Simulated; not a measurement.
# B_i (void) (+1) in a 54-atom cell of MgO (Fm-3m), part 2 of 2

Aim: the structure, spin and electronic states of B_i (void) in MgO (Fm-3m) with charge +1. The model is a cell of 54 host atoms with 1 B put in.

Plane-wave PAW DFT, r2SCAN; relaxation and single points of a defect supercell at fixed charge in a uniform background.

So far: The structure; Geometry, r2SCAN.

## Step 3: Levels and charges at this geometry

Level of this step: plane-wave PAW DFT, r2SCAN; single point of a charged defect supercell on the structure relaxed with r2SCAN; PAW set soft_1.

The relaxed structure is kept and the sampling changed to a 2×2×2 shifted mesh. This run also reports how far each state near the gap is spread.

The sampling is now a 2×2×2 shifted mesh.

Contents of qp1.point/input.yaml:

```yaml
crystal:
  checkpoint: "../qp1.relax.run"
  host: checkpoint
total_charge: 1
basis:
  ecutwfc: 500
  xc_grid: 2
hamiltonian:
  xc: r2scan
  pseudopotentials: { kind: paw, paw: { folder: soft_1 } }
kpoints:
  mp_grid: { grid: [2, 2, 2], shift: [0.5, 0.5, 0.5] }
scf:
  occupations: { method: fermi_dirac, width: 0.01 }
  max_iter: 80
output:
  forces: true
  eigenvalues: true
  charged_corrections:
    epsilon: 3.24
    static_epsilon: 10.37
    defect_position: [0.25, 0.25, 0.916667]
  eigenstates: { localisation: true }
  populations: true
  band_densities: [{ bands: [v1, v1] }, { bands: [c1, c1] }]
  write_density: true
  write_potential: true
  volumetric_format: npy
checkpoint:
  read: "../qp1.relax.run"
  write: "../qp1.point.run"
  compress: false
  write_wavefunctions: false
  write_every: 100000
```

Command:

```sh
dft run input.yaml --threads 4 --pin off --max-ram 7536MiB --backend cpu --events-out ev --progress --plain --runs-dir out
```

Numbers of over 12 decimals in the logs are rounded to 6 here.

What it wrote:

```text
[...]
crystal.checkpoint: the structure is that of <dir>, a `relax` run, at its step 17: its result, under r2scan at a charge of 1 e; 55 atoms read, 0 with a starting moment; crystal.structure_sha256 for this input is
[...]
Crystal: 55 atoms, lattice volume = 502.776 Å³
Basis set: ecut = 500 eV, 12675 PW (Γ), exchange–correlation on 144×144×144 points (8 copies of the dense FFT grid, shifted against one another)
Bands: 272, of which v1, the nominal top of the filled ones, is band 217 counted from 1 (216 counted from 0)
Symmetry: 1 space group operations
[...]
k-points: 4 of 8 (time reversal used)
[...]
Stability of the state it starts from, as read at its close in the unpolarized treatment: not read negative (Ritz values of 1 − χ₀K, real part plus size of imaginary part, from 0.98 to 1.2, by its mixing steps under no symmetry)
[...]
SCF iter   7: F=-67613.285903 eV  HF=-67613.285903 eV  |F-HF|=2.88e-9  |Δ(HF+E_count)|=   5.35e-8  Δρ=1.61e-6  dr2=1.09e-8  dr2_τ=1.05e-9  ethr=2.30e-11  ⟨swp⟩=11.2  Hψ=6700  notcnv=0
SCF 1 converged in 7 iterations: F = -67613.285903 eV  dr2 = 1.09e-8
[...]
SCF converged after 7 iterations
Free energy (F): -67613.285903 eV
[...]
Internal energy: -67613.285903 eV  (E = F + TS)
E sigma→0 (E₀):  -67613.285903 eV
Fermi energy:    13.016916 eV
[...]
--- Forces (eV/Å), atoms counted from 1 ---
  atom   1  Mg     0.00198763     0.00413564     0.04231797
  atom   2  O      0.09628831     0.08941371    -0.06202335
  [... 3 atoms left out ...]
  atom   6  O     -0.12948366    -0.13163210    -0.10307221
  atom   7  Mg    -0.05491613     0.06278224     0.05719209
  [... 4 atoms left out ...]
  atom  12  O      0.06863198    -0.11709268     0.14510528
  [... 6 atoms left out ...]
  atom  19  Mg     0.06179458    -0.05549617     0.05910464
  [... 4 atoms left out ...]
  atom  24  O     -0.10899869     0.05285031     0.14390372
  atom  25  Mg    -0.05972589    -0.05942745    -0.06620429
  [... 3 atoms left out ...]
  atom  29  Mg     0.01678112     0.02228834    -0.02146881
  [... 18 atoms left out ...]
  atom  48  O      0.00302274    -0.02407691     0.00663405
  [... 6 atoms left out ...]
  atom  55  B      0.07392137     0.07850502    -0.08973542
  max |Σ_I F_I| component: 2.40e-2 eV/Å
--- Charged-cell corrections in eV (Makov–Payne, q = +1.000 e, ε = 3.240 of the electrons, 10.370 with the ions) ---
[...]
E_corr1          = +0.807157  (monopole, q²α_M/2εL)
  F Makov-Payne    = n/a  (the rows are of the electrons' constant alone; dft place-levels tells what screens the charge)
[...]
--- Band table (eV) ---
[...]
[... further k-points left out ...]
--- Löwdin populations: 55 sites ---
  site symbol       q [e]
     0     Mg      8.4344
     1      O      7.4301
  [... 3 atoms left out ...]
     5      O      7.0491
     6     Mg      8.4185
  [... 4 atoms left out ...]
    11      O      7.0187
  [... 6 atoms left out ...]
    18     Mg      8.4200
  [... 4 atoms left out ...]
    23      O      7.0120
    24     Mg      8.4282
  [... 3 atoms left out ...]
    28     Mg      8.4152
  [... 18 atoms left out ...]
    47      O      7.4147
  [... 6 atoms left out ...]
    54      B      3.5454
  spilling = 0.008393 (of n_electrons = 434.000000)
--- Band densities, each state counted as filled ---
  window                                       electrons  max residual (eV)  cut levels
  bands: [v1, v1]                               2.000000             2.2e-9           0
  bands: [c1, c1]                               2.000000             2.0e-4           0
```

Wall time 64 s (4 threads of Arm Neoverse V1, shared host); peak memory 3.4 GiB; 4.1 min of CPU time.

In the SCF lines HF is the Harris–Foulkes energy and dr2 the Hartree energy of the density residual, in eV; the loop may stop once dr2 is under the threshold and the program's other checks hold. Hψ counts applications of the Hamiltonian.

Under r2SCAN at a 2×2×2 shifted mesh the largest force component on this structure is 0.15 eV/Å, so it isn't at rest in these settings.

States next to the filling edge at the first k-point, on the run's own zero (eigenstates.tsv). The participation number counts the atoms that a state is spread over, of 55; bands count from 0.

```
spin  band  energy (eV)  occupation  participation  largest share on  share
both   211        7.586        2.00           21.1                O2   0.09
both   212        7.605        2.00           17.7                O2   0.15
both   213        7.669        2.00            5.9                O2   0.38
both   214        7.879        2.00            6.2                O2   0.35
both   215        8.008        2.00            5.3                O2   0.40
both   216       11.875        2.00            5.4               B55   0.37
both   217       13.939        0.00           48.1               B55   0.04
both   218       15.565        0.00           40.4                O6   0.05
both   219       15.867        0.00           23.0               O12   0.08
both   220       16.031        0.00           33.2                O6   0.08
both   221       16.302        0.00           49.4                O4   0.03
```

Under r2SCAN at the first k-point of a 2×2×2 shifted mesh, the highest filled state is spread over 5 of 55 atoms, and the lowest empty one, 2.06 eV above it, is spread over 48 of 55 atoms.

Valence electrons by atom (Löwdin), nearest atoms first, with the excess over far atoms of the same element, which can also hold differences between inequivalent host sites (the log counts sites from 0):

```
atom  distance from the centre (Å)  electrons  excess
 B55                          0.35      3.545       -
  O6                          1.65      7.049  -0.373
 O12                          1.71      7.019  -0.403
 O24                          1.73      7.012  -0.410
 Mg7                          1.90      8.419  -0.015
Mg19                          1.92      8.420  -0.013
Mg25                          1.98      8.428  -0.005
  O2                          2.30      7.430   0.008
```

Smooth density of the highest filled band in the ac plane at fractional y = 0.250, through the centre, with atoms of O and B within 0.45 Å of it.

Ten steps, logarithmic in the rise over the least value, from '0' (0.00 Å⁻³) to '9' (0.73 Å⁻³), each cell a mean:
```
0036799874100000000000000
0013699975200000000000000
0011357763000000000000000
0013423541342000000000000
0001333443442000000000000
0012321232123200000000000
0012331010024421000000000
0001232000013432000000000
0000121100001221100000000
0000011000000111000000000
0000000000000000000000000
0000000000000000000000000
0000000000000000000000000
0000000000000000000000000
0000000000000000000000000
0000000000000000000000000
0100000000000000000000000
0000000000000000000000000
0022000000000000000000000
0133200000000000000000000
0012100000000000000000000
0011122100000000000000000
0134555421000000000000000
0146787652000000000000000
```
Columns run along a (8.9 Å), rows up along c (8.9 Å). Atoms in or near the plane, at fractional coordinates: O at (0.19, 0.81), O at (0.48, 0.79), B at (0.27, 0.87).

Smooth density of the lowest empty band in the ac plane at fractional y = 0.250, through the centre, with atoms of O and B within 0.45 Å of it.

Ten steps, logarithmic in the rise over the least value, from '_' (0.03 × 1e-2 Å⁻³) to '@' (3.85 × 1e-2 Å⁻³), each cell a mean:
```
++==--==**%%@@%%**====**********++==--==++********
**==::::++%%@@@@##++--++**######**==----++**######
**==..::--++##%%##++::::++**####**==::::--++**####
**====**++==%%@@%%==--++==++######++::====--++####
##++==%%%%++##@@@@##==####==++####**====++====**##
**++--**%%****%%@@%%++##%%**--++****++::----::++**
++++==::++++==**####**++****::--++++++==::..::==++
======--....::==****++======::::--====++==----==++
==------::::::--========----::::::::--====++======
--::....::::::----::::::------::..____::--==++====
--..::::__..::--::..__....::----..__..::..--======
--..--==::__::--::..__::....::--::__..==--..--====
--::..====....----::..----....----::..--==::::----
::::..::--::::::--::..::==--..::----::::--::::::::
__..::::----------::::........::::----------::::..
____::--========--------::..::--------========--::
......--====++++====--====----==========++++====::
::::::::--==++++++========================++++==--
::::::::::========--::----====++==----::--========
--........::======::..----::==++==--::----::--====
--::________::----::__====::::======..--++--..----
--::....::..__..::::__::==--..--====--..====....--
--::::--======::::----::....::----------......----
==----==**##**++==--==++++========----========++++
```
Columns run along a (8.9 Å), rows up along c (8.9 Å). Atoms in or near the plane, at fractional coordinates: O at (0.19, 0.81), O at (0.48, 0.79), B at (0.27, 0.87).

Electrostatic potential energy in the ac plane at fractional y = 0.250, through the centre, with atoms of O and B within 0.45 Å of it. With pseudopotentials it is smooth inside the atoms' cores, unlike the true potential.

Ten even steps from '_' (-24 eV) to '@' (12 eV), each cell a mean:
```
##**##%%%%%%##%%%%####%%@@@@@@@@%%++==**%%@@@@@@%%
@@%%%%%%%%--..::**%%%%@@@@@@@@@@@@%%%%%%@@@@@@@@@@
@@@@@@%%%%--____..##@@@@@@@@@@@@@@@@@@%%@@@@@@@@@@
@@@@%%==--++..____++++++%%@@@@@@@@@@@@****@@@@@@@@
%%@@%%::__::++----**::__::%%@@%%%%%%@@##==##@@%%%%
++##%%**....**%%####++____==%%##****%%@@##%%@@%%**
::--##%%##**##%%%%%%%%++--++%%##--::++%%@@@@@@%%++
::..++%%@@@@@@%%##**##%%@@@@@@%%++..--##@@@@@@@@##
##++**%%@@@@@@@@##++++##@@@@@@@@%%**++##%%@@@@@@%%
@@%%%%%%@@@@@@@@%%##**##%%@@@@@@@@@@%%%%@@@@@@@@@@
@@@@%%%%@@@@@@@@@@%%%%%%%%@@@@@@@@@@@@%%@@@@@@@@@@
@@@@##==##@@@@@@@@@@%%####@@@@@@@@@@%%++**@@@@@@@@
##@@%%++++%%@@%%%%@@%%++==##@@%%%%@@@@**==##@@%%##
--**%%%%%%@@%%##**##%%##++**@@%%****%%@@%%%%@@##==
__..**@@@@@@%%++..::**%%@@@@@@##==..==%%@@@@@@##--
....++%%@@@@@@##::__--##@@@@@@%%++____++%%@@@@@@**
##**##%%@@@@@@%%**====##@@@@@@@@%%++--++%%@@@@@@@@
@@%%%%@@@@@@@@@@%%%%##%%@@@@@@@@@@%%####%%@@@@@@@@
@@@@@@@@@@@@@@@@@@@@@@%%@@@@@@@@@@@@@@%%@@@@@@@@@@
@@@@@@@@@@@@@@%%%%@@%%**##@@@@@@@@@@@@####%%@@%%%%
##%%@@@@@@@@%%##**##%%++++%%@@%%%%%%@@##==##%%##**
..++%%@@@@@@%%++..--##%%##%%@@##****%%%%####%%**::
__..**@@@@@@@@**..__==%%@@@@@@##--..==%%@@@@@@##::
....++%%@@@@@@%%++::--##@@@@@@%%==....**%%@@@@%%**
```
Columns run along a (8.9 Å; values clipped at the 3rd and 97th percentile), rows up along c (8.9 Å). Atoms in or near the plane, at fractional coordinates: O at (0.19, 0.81), O at (0.48, 0.79), B at (0.27, 0.87).

From the caveats of place-levels on the r2SCAN run of this state at a 2×2×2 shifted mesh, each cut to its opening words:

- charge +1: it parts from the run at its places by a charge that spreads by about 2.7 Å along one vector (1.3 Å or more is wide), by its potential at epsilon 3.24, taken [...]

## Step 4: What came out

| Quantity | Value |
| --- | --- |
| charge | +1 |
| total moment | none, the run has no spin polarisation |
| energy gained in the first finished relaxation of this state as set up | 7.97 eV, from the start as set up |
| largest displacement from the places given at the start | 0.54 Å |
| neighbours of B55 | O 1.53, O 1.54, O 1.60, Mg 2.03, Mg 2.07, Mg 2.11, Mg 2.12 Å |
| highest filled state at the first k-point | spread over 5 of 55 atoms |
| lowest empty state at the first k-point | 2.06 eV above it, spread over 48 of 55 atoms |

**Reading.** At charge +1 the cell relaxes by 7.97 eV from its start (a figure that depends in part on that start) in its first finished relaxation; after the last one (r2SCAN) atoms stand up to 0.54 Å from the places given at the start; at the first k-point the highest filled state is spread over 5 of 55 atoms and the lowest empty one lies 2.06 eV above it. place-levels (r2SCAN) holds charge +1 at 0 μB, and puts (+2/+1) at 4.14 eV (no change of the lowest state) and (+1/0) at 2.34 eV (no change of the lowest state) above the valence top, with a gap of 5.68 eV. The energy fell by 7.965 eV from the randomly displaced start; against the sites as typed, Mg29 ends farthest off, by 0.54 Å, once the mean shift is taken out. Against a neutral run at the same places, place-levels reads the difference in charge as wide (2.70 Å where it is widest against the cell, wide from 1.26 Å); the carrier so read can be that of either run. Keep in mind: the images are only 8.9 Å apart; r2SCAN makes the gap too small and tends to spread out bound carriers; force components of up to 0.15 eV/Å remain in a run at the final settings.

[Logs are printed without paths, hosts, clocks, repeated set-up lines and the standing remarks that a program may print on its own settings, such as how far it seeks lower states.]

[Hosts, paths, dates, database ids (printed as entryN), source tags and the programs' standing remarks are cut or masked in the printed files.]

[A defect's name tells the site on which it was built; relaxed atoms can leave that site.]

[For some hosts the program warned that the k-mesh of the response run may be too coarse for force constants and the static dielectric constant; such warnings are not shown here.]
